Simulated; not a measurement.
## Ba_Ca in CaO (Fm-3m), charge +1

Wanted: the geometry of Ba_Ca at charge +1 in CaO (Fm-3m), and the states that it brings. We take a cell of 54 host atoms with 1 Ca taken out and 1 Ba put in.

Program: an electronic-structure code. Level of theory: plane-wave PAW DFT, r2SCAN; relaxation and single points of a defect supercell at fixed charge in a uniform background. Results are calculated unless marked as measured.

## Step 1: Starting point

The cell holds 54 atoms: 26 Ca, 27 O and 1 Ba. Its edges and angles: a = 10.173 Å, b = 10.173 Å, c = 10.173 Å, α = 60.0°, β = 60.0°, γ = 60.0°. It derives from CaO (space group Fm-3m). Nearest the centre at fractional (0.667, 0.667, 0.333): Ba51 at 0.00 Å, O28 at 2.40 Å, O44 at 2.40 Å, O32 at 2.40 Å, O34 at 2.40 Å, O46 at 2.40 Å, O50 at 2.40 Å, Ca21 at 3.39 Å. The cell carries charge +1.

Known beforehand: the electronic dielectric constant, 3.85, and the static one, 16.67, computed on the host (DFPT, PBEsol, on the r2SCAN cell), and a cell off the functional's own equilibrium shifts the ionic part.

The cell's shortest repeat is 10.2 Å.

The run is spin-polarised, with the moment locked to 1 μB.

## Step 2: Relaxing the atoms, r2SCAN

Random displacements of about 0.05 Å break the site symmetry at the start, so that the relaxation can reach a distorted minimum if there is one. Forces are taken at one point at (¼, ¼, ¼). The cell holds 1 electron fewer than the neutral one, with a uniform background that keeps it neutral on the whole. The electron count is odd, so at least one spin is unpaired; this run locks the moment at 1 μB.

qp1_M1.relax/input.yaml reads:

```yaml
crystal:
  lattice:
    - [0.0, 7.19307716, 7.19307716]
    - [7.19307716, 0.0, 7.19307716]
    - [7.19307716, 7.19307716, 0.0]
  atoms:
    - { symbol: Ca, position: [0.0, 0.0, 0.0] }
    - { symbol: O, position: [0.16666667, 0.16666667, 0.16666667] }
    - { symbol: Ca, position: [0.0, 0.0, 0.33333333] }
    - { symbol: O, position: [0.16666667, 0.16666667, 0.5] }
    - { symbol: Ca, position: [0.0, 0.0, 0.66666667] }
    - { symbol: O, position: [0.16666667, 0.16666667, 0.83333333] }
    - { symbol: Ca, position: [0.0, 0.33333333, 0.0] }
    - { symbol: O, position: [0.16666667, 0.5, 0.16666667] }
    - { symbol: Ca, position: [0.0, 0.33333333, 0.33333333] }
    - { symbol: O, position: [0.16666667, 0.5, 0.5] }
    - { symbol: Ca, position: [0.0, 0.33333333, 0.66666667] }
    - { symbol: O, position: [0.16666667, 0.5, 0.83333333] }
    - { symbol: Ca, position: [0.0, 0.66666667, 0.0] }
    - { symbol: O, position: [0.16666667, 0.83333333, 0.16666667] }
    - { symbol: Ca, position: [0.0, 0.66666667, 0.33333333] }
    - { symbol: O, position: [0.16666667, 0.83333333, 0.5] }
    - { symbol: Ca, position: [0.0, 0.66666667, 0.66666667] }
    - { symbol: O, position: [0.16666667, 0.83333333, 0.83333333] }
    - { symbol: Ca, position: [0.33333333, 0.0, 0.0] }
    - { symbol: O, position: [0.5, 0.16666667, 0.16666667] }
    - { symbol: Ca, position: [0.33333333, 0.0, 0.33333333] }
    - { symbol: O, position: [0.5, 0.16666667, 0.5] }
    - { symbol: Ca, position: [0.33333333, 0.0, 0.66666667] }
    - { symbol: O, position: [0.5, 0.16666667, 0.83333333] }
    - { symbol: Ca, position: [0.33333333, 0.33333333, 0.0] }
    - { symbol: O, position: [0.5, 0.5, 0.16666667] }
    - { symbol: Ca, position: [0.33333333, 0.33333333, 0.33333333] }
    - { symbol: O, position: [0.5, 0.5, 0.5] }
    - { symbol: Ca, position: [0.33333333, 0.33333333, 0.66666667] }
    - { symbol: O, position: [0.5, 0.5, 0.83333333] }
    - { symbol: Ca, position: [0.33333333, 0.66666667, 0.0] }
    - { symbol: O, position: [0.5, 0.83333333, 0.16666667] }
    - { symbol: Ca, position: [0.33333333, 0.66666667, 0.33333333] }
    - { symbol: O, position: [0.5, 0.83333333, 0.5] }
    - { symbol: Ca, position: [0.33333333, 0.66666667, 0.66666667] }
    - { symbol: O, position: [0.5, 0.83333333, 0.83333333] }
    - { symbol: Ca, position: [0.66666667, 0.0, 0.0] }
    - { symbol: O, position: [0.83333333, 0.16666667, 0.16666667] }
    - { symbol: Ca, position: [0.66666667, 0.0, 0.33333333] }
    - { symbol: O, position: [0.83333333, 0.16666667, 0.5] }
    - { symbol: Ca, position: [0.66666667, 0.0, 0.66666667] }
    - { symbol: O, position: [0.83333333, 0.16666667, 0.83333333] }
    - { symbol: Ca, position: [0.66666667, 0.33333333, 0.0] }
    - { symbol: O, position: [0.83333333, 0.5, 0.16666667] }
    - { symbol: Ca, position: [0.66666667, 0.33333333, 0.33333333] }
    - { symbol: O, position: [0.83333333, 0.5, 0.5] }
    - { symbol: Ca, position: [0.66666667, 0.33333333, 0.66666667] }
    - { symbol: O, position: [0.83333333, 0.5, 0.83333333] }
    - { symbol: Ca, position: [0.66666667, 0.66666667, 0.0] }
    - { symbol: O, position: [0.83333333, 0.83333333, 0.16666667] }
    - { symbol: Ba, position: [0.66666667, 0.66666667, 0.33333333] }
    - { symbol: O, position: [0.83333333, 0.83333333, 0.5] }
    - { symbol: Ca, position: [0.66666667, 0.66666667, 0.66666667] }
    - { symbol: O, position: [0.83333333, 0.83333333, 0.83333333] }
  host:
    repeats: [3, 3, 3]
    atoms:
      - { symbol: Ca, position: [0.0, 0.0, 0.0] }
      - { symbol: O, position: [0.5, 0.5, 0.5] }
total_charge: 1
basis:
  ecutwfc: 500
  xc_grid: 2
hamiltonian:
  xc: r2scan
  pseudopotentials: { kind: paw, paw: { folder: soft_1 } }
kpoints:
  mp_grid: { grid: [1, 1, 1], shift: [0.25, 0.25, 0.25] }
magnetization:
  spin_polarized: true
  initial_magnetization: 1
  spin_locking: { lock_magnetization: hard }
scf:
  occupations: { method: fixed }
  max_iter: 60
output:
  forces: true
  charged_corrections:
    epsilon: 3.85
    static_epsilon: 16.67
    defect_position: [0.666667, 0.666667, 0.333333]
relax:
  f_tol: 0.02
  max_steps: 80
  random_displacement: { amplitude: 0.05, seed: 1713 }
checkpoint:
  write: "../qp1_M1.relax.run"
  compress: false
  write_wavefunctions: true
  write_every: 100000
```

The run is started by

```sh
> dft run input.yaml --threads 4 --pin off --max-ram 7536MiB --backend cpu --events-out ev --progress --plain --runs-dir out
```

Numbers of over 12 decimals in the logs are rounded to 6 here.

The log of the run:

```text
[... repeated set-up lines and file paths are left out, and long positions are rounded to six places ...]
Warning: This run holds its total moment fixed (magnetization.spin_locking.lock_magnetization: hard) and mixes its density by anderson or broyden (scf.mixing.algorithm, typed or taken by auto). [...]
Engine: dft, aarch64-unknown-linux-gnu
Pseudopotentials: kind: paw
Pseudopotential: Ca, paw, valence charge 10, recommended cutoff 500 eV (meta_gga), soft_1/Ca.paw
Pseudopotential: O, paw, valence charge 6, recommended cutoff 500 eV (meta_gga), soft_1/O.paw
Pseudopotential: Ba, paw, valence charge 10, recommended cutoff 500 eV (meta_gga), soft_1/Ba.paw
Functional definition: r2SCAN
  parameter k0 = 0.174
  parameter k1 = 0.065
  parameter a1 = 4.9479
  exchange = r2scan_x(k0 = k0, k1 = k1, a1 = a1)
  correlation = r2scan_c
Crystal: 54 atoms, lattice volume = 744.345 Å³
Basis set: ecut = 500 eV, 18883 PW (Γ), exchange–correlation on 150×150×150 points (8 copies of the dense FFT grid, shifted against one another)
Bands: 270, of which v1, the nominal top of the filled ones, is band 216 counted from 1 (215 counted from 0)
Symmetry: 1 space group operations
k-points: 1
Non-local potential: Ca, projectors of the file, l = 0: 3, l = 1: 2, l = 2: 2
Non-local potential: O, projectors of the file, l = 0: 2, l = 1: 2, l = 2: 1
Non-local potential: Ba, projectors of the file, l = 0: 3, l = 1: 2, l = 2: 2, l = 3: 2
PAW form: soft (Blöchl's): semilocal exchange-correlation on the pseudo side does not see the compensation charge
PAW frozen core: Ca, regenerated for the run's functional (the file was generated under x = pbe(κ = 0.804, μ = 0.219515), c = pbe(β = 0.066725))
PAW frozen core: O, regenerated for the run's functional (the file was generated under x = pbe(κ = 0.804, μ = 0.219515), c = pbe(β = 0.066725))
PAW frozen core: Ba, regenerated for the run's functional (the file was generated under x = pbe(κ = 0.804, μ = 0.219515), c = pbe(β = 0.066725))
PAW one-centre angular grid: Ca, 302 points (default); XC on 160 Gauss nodes
PAW one-centre angular grid: O, 302 points (default); XC on 160 Gauss nodes
PAW one-centre angular grid: Ba, 302 points (default); XC on 160 Gauss nodes
Initial density: superposition of atomic densities (chi_scale 0.1, normalization cell, long waves kept (reshape's long-wave potential 0.03 eV rms))
Starting moments: Σ|m| = 1 μB on 54 of 54 sites
Initial wavefunctions: pseudopotential atomic-orbital guess
Functional: x = r2scan, c = r2scan; τ floored in thin density (d = 2e-4 eV/Å³)
SCF iter   1: F=—  HF=-68791.406766 eV  |F-HF|=—  |Δ(HF+E_count)|=         —  Δρ=4.40e-2 (↑4.14e-2 ↓4.40e-2)  dr2=4.88e1  dr2_τ=3.05e-1  dr2_m=4.16e-2  M=1.000 μB ∫|m|=1.050 μB  β_m=1.20  ethr=3.10e-3  ⟨swp⟩=5.0  Hψ=1666  notcnv=0  defer=108
preconditioner: auto → Resta (q_TF=auto, 2.491 Å⁻¹)  ε∞=3.1  [insulator: Δε(μ)=0.017 eV  Ē_g=18.265 eV  n_scr=180 (ndim 8)  ℏωp=26.4 eV  f_vac=0.000  ε∞_Penn≈3.1]
spin=Collinear: Resta preconditioning applied to the charge; magnetization (m = ρ↑ − ρ↓) channel mixes plain (no charge-response kernel on spin).
SCF iter   2: F=—  HF=-68786.439326 eV  |F-HF|=—  |Δ(HF+E_count)|=    4.97e0  Δρ=2.15e-2 (↑1.94e-2 ↓2.15e-2)  dr2=1.20e1  dr2_τ=2.26e-1  dr2_m=2.09e-1  M=1.000 μB ∫|m|=1.244 μB  β_m=1.20  ethr=3.10e-3  ⟨swp⟩=8.5  Hψ=1630  notcnv=0  defer=104  κ⁻¹=1.0e0(r=1)
SCF iter   3: F=—  HF=-68786.100147 eV  |F-HF|=—  |Δ(HF+E_count)|=   3.39e-1  Δρ=1.75e-2 (↑1.27e-2 ↓1.75e-2)  dr2=6.27e0  dr2_τ=8.99e-2  dr2_m=3.21e-1  M=1.000 μB ∫|m|=1.244 μB  β_m=1.20  ethr=2.79e-3  ⟨swp⟩=2.5  Hψ=786  notcnv=0  defer=102  κ⁻¹=2.0e-1(r=2)
SCF iter   4: F=—  HF=-68786.638560 eV  |F-HF|=—  |Δ(HF+E_count)|=   5.38e-1  Δρ=9.83e-3 (↑9.57e-3 ↓9.83e-3)  dr2=3.11e0  dr2_τ=3.20e-2  dr2_m=4.47e-3  M=1.000 μB ∫|m|=1.197 μB  β_m=1.20  ethr=1.45e-3  ⟨swp⟩=2.0  Hψ=679  notcnv=0  defer=102  κ⁻¹=3.3e-2(r=3)
SCF iter   5: F=—  HF=-68787.580698 eV  |F-HF|=—  |Δ(HF+E_count)|=   9.42e-1  Δρ=2.03e-2 (↑4.59e-3 ↓2.03e-2)  dr2=4.09e0  dr2_τ=8.86e-2  dr2_m=6.68e-1  M=1.000 μB ∫|m|=1.317 μB  β_m=1.20  ethr=7.21e-4  ⟨swp⟩=4.5  Hψ=920  notcnv=0  defer=104  κ⁻¹=9.3e-3(r=4)
SCF iter   6: F=—  HF=-68787.501799 eV  |F-HF|=—  |Δ(HF+E_count)|=   7.89e-2  Δρ=1.44e-2 (↑4.01e-3 ↓1.44e-2)  dr2=2.20e0  dr2_τ=4.34e-2  dr2_m=3.20e-1  M=1.000 μB ∫|m|=1.257 μB  β_m=1.20  ethr=7.21e-4  ⟨swp⟩=2.0  Hψ=657  notcnv=0  defer=103  κ⁻¹=5.3e-3(r=5)
SCF iter   7: F=—  HF=-68787.518271 eV  |F-HF|=—  |Δ(HF+E_count)|=   1.65e-2  Δρ=1.33e-2 (↑2.76e-3 ↓1.33e-2)  dr2=1.87e0  dr2_τ=3.16e-2  dr2_m=2.78e-1  M=1.000 μB ∫|m|=1.254 μB  β_m=1.20  ethr=5.10e-4  ⟨swp⟩=2.0  Hψ=638  notcnv=0  defer=104  κ⁻¹=9.2e-4(r=6)
SCF iter   8: F=—  HF=-68787.478696 eV  |F-HF|=—  |Δ(HF+E_count)|=   3.96e-2  Δρ=8.78e-3 (↑2.63e-3 ↓8.78e-3)  dr2=8.98e-1  dr2_τ=1.31e-2  dr2_m=1.12e-1  M=1.000 μB ∫|m|=1.214 μB  β_m=1.20  ethr=4.34e-4  ⟨swp⟩=1.5  Hψ=508  notcnv=0  defer=102  κ⁻¹=7.4e-4(r=7)
SCF iter   9: F=—  HF=-68787.551358 eV  |F-HF|=—  |Δ(HF+E_count)|=   7.27e-2  Δρ=1.54e-2 (↑2.07e-3 ↓1.54e-2)  dr2=2.31e0  dr2_τ=4.38e-2  dr2_m=4.05e-1  M=1.000 μB ∫|m|=1.277 μB  β_m=1.20  ethr=2.08e-4  ⟨swp⟩=4.0  Hψ=711  notcnv=0  defer=105  κ⁻¹=3.8e-4(r=8)
SCF iter  10: F=—  HF=-68787.575573 eV  |F-HF|=—  |Δ(HF+E_count)|=   2.42e-2  Δρ=1.65e-2 (↑1.36e-3 ↓1.65e-2)  dr2=2.61e0  dr2_τ=4.69e-2  dr2_m=4.67e-1  M=1.000 μB ∫|m|=1.283 μB  β_m=1.20  ethr=2.08e-4  ⟨swp⟩=2.0  Hψ=674  notcnv=0  defer=105  κ⁻¹=4.8e-4(r=8)
SCF iter  11: F=—  HF=-68787.490911 eV  |F-HF|=—  |Δ(HF+E_count)|=   8.47e-2  Δρ=8.76e-3 (↑1.19e-3 ↓8.76e-3)  dr2=7.85e-1  dr2_τ=1.32e-2  dr2_m=1.28e-1  M=1.000 μB ∫|m|=1.207 μB  β_m=1.20  ethr=2.08e-4  ⟨swp⟩=2.0  Hψ=608  notcnv=0  defer=105  κ⁻¹=3.7e-4(r=8)
SCF iter  12: F=—  HF=-68787.496819 eV  |F-HF|=—  |Δ(HF+E_count)|=   5.91e-3  Δρ=6.52e-3 (↑5.40e-4 ↓6.52e-3)  dr2=3.98e-1  dr2_τ=6.78e-3  dr2_m=7.36e-2  M=1.000 μB ∫|m|=1.203 μB  β_m=1.20  ethr=1.82e-4  ⟨swp⟩=2.0  Hψ=511  notcnv=0  defer=105  κ⁻¹=2.6e-4(r=8)
SCF iter  13: F=—  HF=-68787.498538 eV  |F-HF|=—  |Δ(HF+E_count)|=   1.72e-3  Δρ=5.56e-3 (↑4.21e-4 ↓5.56e-3)  dr2=2.99e-1  dr2_τ=5.12e-3  dr2_m=5.23e-2  M=1.000 μB ∫|m|=1.197 μB  β_m=1.20  ethr=9.23e-5  ⟨swp⟩=1.0  Hψ=439  notcnv=0  defer=102  κ⁻¹=1.1e-4(r=8)
SCF iter  14: F=—  HF=-68787.494520 eV  |F-HF|=—  |Δ(HF+E_count)|=   4.02e-3  Δρ=3.36e-3 (↑2.98e-4 ↓3.36e-3)  dr2=1.12e-1  dr2_τ=1.81e-3  dr2_m=1.84e-2  M=1.000 μB ∫|m|=1.180 μB  β_m=1.20  ethr=6.93e-5  ⟨swp⟩=1.0  Hψ=439  notcnv=0  defer=102  κ⁻¹=5.4e-5(r=8)
[...]
SCF iter  14: F=—  HF=-68788.647865 eV  |F-HF|=—  |Δ(HF+E_count)|=   1.92e-7  Δρ=5.34e-6 (↑2.32e-6 ↓5.34e-6)  dr2=2.92e-7  dr2_τ=6.94e-9  dr2_m=4.34e-8  M=1.000 μB ∫|m|=1.218 μB  β_m=1.20  ethr=1.06e-10  ⟨swp⟩=2.0  Hψ=662  notcnv=0  defer=96  κ⁻¹=5.1e-7(r=8)
SCF iter  15: F=—  HF=-68788.647865 eV  |F-HF|=—  |Δ(HF+E_count)|=   4.30e-8  Δρ=1.84e-6 (↑1.01e-6 ↓1.84e-6)  dr2=3.92e-8  dr2_τ=9.05e-10  dr2_m=4.42e-9  M=1.000 μB ∫|m|=1.218 μB  β_m=1.20  ethr=2.32e-11  ⟨swp⟩=2.0  Hψ=1181  notcnv=0  κ⁻¹=1.6e-7(r=8)
SCF iter  16: F=—  HF=-68788.647865 eV  |F-HF|=—  |Δ(HF+E_count)|=   1.14e-8  Δρ=8.58e-7 (↑4.17e-7 ↓8.58e-7)  dr2=8.20e-9  dr2_τ=1.48e-10  dr2_m=9.35e-10  M=1.000 μB ∫|m|=1.218 μB  β_m=1.20  ethr=9.11e-12  ⟨swp⟩=2.5  Hψ=981  notcnv=0  κ⁻¹=2.9e-7(r=8)
SCF iter  17: F=-68788.647865 eV  HF=-68788.647865 eV  |F-HF|=1.35e-9  |Δ(HF+E_count)|=  9.60e-10  Δρ=5.55e-7 (↑2.63e-7 ↓5.55e-7)  dr2=3.24e-9  dr2_τ=6.16e-11  dr2_m=3.98e-10  M=1.000 μB ∫|m|=1.218 μB  ethr=1.90e-12  ⟨swp⟩=2.0  Hψ=927  notcnv=0
SCF 5 converged in 17 iterations: F = -68788.647865 eV  dr2 = 3.24e-9
relax step   5: F+E_penalty+E_count = -68788.64786518 eV  Δ(F+E_penalty+E_count) = -3.922e-3 eV  max|allowed force component| = 1.836e-2 eV/Å  Δτ_max = 0.0087 Å  (17 SCF iters, accepted)
NSCF: frozen V_eff on 1 k-points
the band table was solved once a step of the walk had ended and its energy, with any forces and stress, was formed, with the checks that follow a solve (2492 applications of the Hamiltonian). They found nothing against the state; [...]
iter 1 solved again at ethr=1.00e-12 eV; its pass at ethr=3.10e-3 eV (dr2=3.38e-9 eV) is discarded
SCF iter   1: F=—  HF=-68788.647865 eV  |F-HF|=—  |Δ(HF+E_count)|=         —  Δρ=5.55e-7 (↑2.63e-7 ↓5.55e-7)  dr2=3.25e-9  dr2_τ=6.20e-11  dr2_m=3.96e-10  M=1.000 μB ∫|m|=1.218 μB  β_m=1.20  ethr=1.00e-12  ⟨swp⟩=2.0  Hψ=1923  notcnv=0
SCF iter   2: F=—  HF=-68788.647865 eV  |F-HF|=—  |Δ(HF+E_count)|=  1.16e-10  Δρ=1.02e-6 (↑2.34e-7 ↓1.02e-6)  dr2=8.47e-9  dr2_τ=2.34e-10  dr2_m=2.09e-9  M=1.000 μB ∫|m|=1.218 μB  β_m=1.20  ethr=1.00e-12  ⟨swp⟩=2.0  Hψ=927  notcnv=0  κ⁻¹=1.0e0(r=1)
SCF iter   3: F=—  HF=-68788.647865 eV  |F-HF|=—  |Δ(HF+E_count)|=  1.60e-10  Δρ=5.42e-7 (↑1.71e-7 ↓5.42e-7)  dr2=3.19e-9  dr2_τ=5.51e-11  dr2_m=4.50e-10  M=1.000 μB ∫|m|=1.218 μB  β_m=1.20  ethr=1.00e-12  ⟨swp⟩=2.0  Hψ=766  notcnv=0  κ⁻¹=3.4e-3(r=2)
SCF iter   4: F=—  HF=-68788.647865 eV  |F-HF|=—  |Δ(HF+E_count)|=  3.78e-10  Δρ=1.58e-6 (↑1.30e-7 ↓1.58e-6)  dr2=2.49e-8  dr2_τ=4.24e-10  dr2_m=4.18e-9  M=1.000 μB ∫|m|=1.218 μB  β_m=1.20  ethr=1.00e-12  ⟨swp⟩=2.0  Hψ=927  notcnv=0  κ⁻¹=9.1e-4(r=3)
SCF iter   5: F=-68788.647865 eV  HF=-68788.647865 eV  |F-HF|=1.16e-10  |Δ(HF+E_count)|=  1.02e-10  Δρ=1.29e-7 (↑3.64e-8 ↓1.29e-7)  dr2=2.01e-10  dr2_τ=3.55e-12  dr2_m=2.27e-11  M=1.000 μB ∫|m|=1.218 μB  ethr=1.00e-12  ⟨swp⟩=2.0  Hψ=737  notcnv=0
SCF 6 converged in 5 iterations: F = -68788.647865 eV  dr2 = 2.01e-10
NSCF: frozen V_eff on 1 k-points
the band table was solved once a step of the walk had ended and its energy, with any forces and stress, was formed, with the checks that follow a solve (1765 applications of the Hamiltonian). They found nothing against the state; [...]
SCF converged after 5 iterations
Stability not checked: this state was not tested for a lower state beside it, because the mixer in use, unlike msr1, does not test its closes by its own steps (another_mixer; see scf.mixing.algorithm and scf.lower_state_search)
Magnetization: 1.0000 μB (216.0000 up, 215.0000 down)
Absolute magnetization: 1.2202 μB (∫|ρ↑−ρ↓|, with the PAW one-centre terms)
Spin contamination: 0.0025 ħ² per cell (⟨S²⟩ above its minimum at these occupations)
Per-site moments (μB) at R_I (Å): [(0.000732457, 0.943335), (0.015982, 0.975474), (-0.000568066, 0.988202), [... 51 left out ...]
Free energy (F): -68788.647865 eV
Harris-Foulkes:  -68788.647865 eV  (|F-HF|=1.16e-10)
Internal energy: -68788.647865 eV  (E = F + TS)
E sigma→0 (E₀):  -68788.647865 eV
Fermi energy:    7.636115 (↑ 7.544471, ↓ 7.636115) eV
--- Per-component energies (eV) ---
  E_band       = -2858.910224
  E_kinetic    = 11426.669160
  E_local      = -23557.632957  (includes V_loc(G=0)·N_el)
  E_nonlocal   = 3819.028338
  E_hartree    = 7848.052822
  E_xc         = -5455.695062
  E_vxc        = -7647.149302  (∫ρ·V_xc dr)
  E_paw        = -32319.913609  (= ΣΔE_a)
  E_vpaw       = -3064.141740  (= ΣTr[D̂ρ^β])
  E_aug_tail   = 0.007264  (compensation charges beyond the density's cutoff)
  E_vtau       = 468.203362  (kinetic-family band-sum trace: ∫τ·v_τ [+ j·A + Jᵃ·Aᵃ] dr)
  E_ewald      = -30542.634526
  E_core_change = -6.529295  (= ΣΔE_core)
  E_smearing   = -0.000000  (= −TS)
  E_closure    = 0.000000  (closes the sum)
  E_deformation_potential = 19.679575  (in the stress; not in F)
  Σ components = -68788.647865   (vs F -68788.647865, Δ=0.00e0)
--- Forces (eV/Å), atoms counted from 1 ---
  atom   1  Ca     0.00006889     0.00415306     0.00429978
  atom   2  O     -0.00501988     0.00052154     0.00393785
  [... 25 atoms left out ...]
  atom  28  O     -0.00949114    -0.00047524    -0.00826967
  [... 3 atoms left out ...]
  atom  32  O     -0.00008236    -0.01180585    -0.00503434
  atom  33  Ca    -0.00713735    -0.00221265     0.00916846
  atom  34  O      0.01596327     0.00274865     0.00804820
  atom  35  Ca    -0.00457056     0.00733615     0.00101462
  [... 8 atoms left out ...]
  atom  44  O     -0.01866243     0.00611708    -0.00108064
  atom  45  Ca     0.00403761    -0.01031172     0.00470801
  atom  46  O     -0.00688015     0.00313614     0.00745740
  [... 3 atoms left out ...]
  atom  50  O      0.00914499     0.00283130     0.00433128
  atom  51  Ba     0.00922711     0.00039742    -0.00561844
  [... 3 atoms left out ...]
  max |Σ_I F_I| component: 2.13e-2 eV/Å
--- Charged-cell corrections in eV (Makov–Payne, q = +1.000 e, ε = 16.670) ---
  F (periodic)     = -68788.647865  (uncorrected; the corrections below are reported, never added to it)
  E_corr1          = +0.137647  (monopole, q²α_M/2εL)
  F Makov-Payne    = -68788.510218  (F + E_corr1; no measured alignment; for a localised charge, not one spread in a band: unchecked)
  no potential alignment in this run, which stands beside a crystal: run the host's input off dft write-host-input, and read the two finished runs by dft place-levels (neither reads a slab, a wire or a sheet, whose cell leaves a vacuum)
--- Band table (eV) ---
  k-point 0 ↑: bands = ["-31.3291", "-31.2989", "-31.2953", "-31.2780", [... 262 left out ...] "16.1267", "16.1318", "16.1889", "16.1931"]
  k-point 0 ↓: bands = ["-31.3312", "-31.3014", "-31.2975", "-31.2802", [... 262 left out ...] "16.1329", "16.1391", "16.1940", "16.1999"]
--- Relaxed structure (5 steps of the walk, 4 accepted, 0 SCFs on fresh bases) ---
  F+E_penalty+E_count = -68788.64786518 eV   max|allowed force component| = 1.836e-2 eV/Å
  atoms:
    - { symbol: Ca, position: [0.001488, 0.001719, -0.001788] }
    - { symbol: O, position: [0.166126, 0.166501, 0.166756] }
    [... 25 atoms left out ...]
    - { symbol: O, position: [0.490292, 0.490677, 0.510664] }
    [... 3 atoms left out ...]
    - { symbol: O, position: [0.491480, 0.843362, 0.155308] }
    - { symbol: Ca, position: [0.328666, 0.667038, 0.332802] }
    - { symbol: O, position: [0.489650, 0.841544, 0.510662] }
    - { symbol: Ca, position: [0.328457, 0.666897, 0.671339] }
    [... 8 atoms left out ...]
    - { symbol: O, position: [0.843016, 0.491738, 0.155281] }
    - { symbol: Ca, position: [0.666957, 0.328817, 0.332626] }
    - { symbol: O, position: [0.841426, 0.489820, 0.510907] }
    [... 3 atoms left out ...]
    - { symbol: O, position: [0.842690, 0.842603, 0.155170] }
    - { symbol: Ba, position: [0.666611, 0.666573, 0.332932] }
    [... 3 atoms left out ...]
```

The job ended after 6.1 min (4 threads of Arm Neoverse V1, shared host; peak memory 3.2 GiB).

The steps of the relaxation:

```csv
step,energy less that of the first step (eV),largest force component (eV/Å)
1,0.0000,1.9713
2,-0.9207,0.7354
3,-1.1476,0.1090
4,-1.1199,0.2513
5,-1.1515,0.0184
```

Relaxation step 4 was tried and not accepted.

The atoms that moved most (Å, from the sites as typed, ahead of the random displacement, the mean shift of all atoms taken out):

```
atom      dx      dy      dz  length
 O46   0.008   0.141  -0.013   0.142
 O34   0.139   0.006  -0.013   0.140
 O32  -0.006  -0.139   0.013   0.139
 O44  -0.138  -0.008   0.012   0.139
 O50  -0.013  -0.011   0.136   0.137
 O28   0.013   0.011  -0.135   0.136
Ca13  -0.037  -0.004   0.032   0.050
Ca35   0.038   0.003  -0.031   0.050
```

The largest force component ends at 0.0184 eV/Å, within the tolerance of 0.02 eV/Å. The energy fell by 1.15 eV, counted from the randomly displaced start.

Neighbours of Ba51 at the end:

```
atom  distance (Å)
 O50         2.533
 O28         2.534
 O44         2.535
 O34         2.537
 O32         2.537
 O46         2.538
 Ca9         3.434
Ca15         3.434
Ca39         3.435
Ca45         3.436
Ca33         3.436
Ca21         3.436
Ca49         3.438
Ca53         3.439
Ca13         3.439
Ca47         3.440
```

[end of part 1 of 2]

[Logs are printed without paths, hosts, clocks, repeated set-up lines and the standing remarks that a program may print on its own settings, such as how far it seeks lower states.]

[Hosts, paths, dates, database ids (printed as entryN), source tags and the programs' standing remarks are cut or masked in the printed files.]

[A defect's name tells the site on which it was built; relaxed atoms can leave that site.]

[For some hosts the program warned that the k-mesh of the response run may be too coarse for force constants and the static dielectric constant; such warnings are not shown here.]
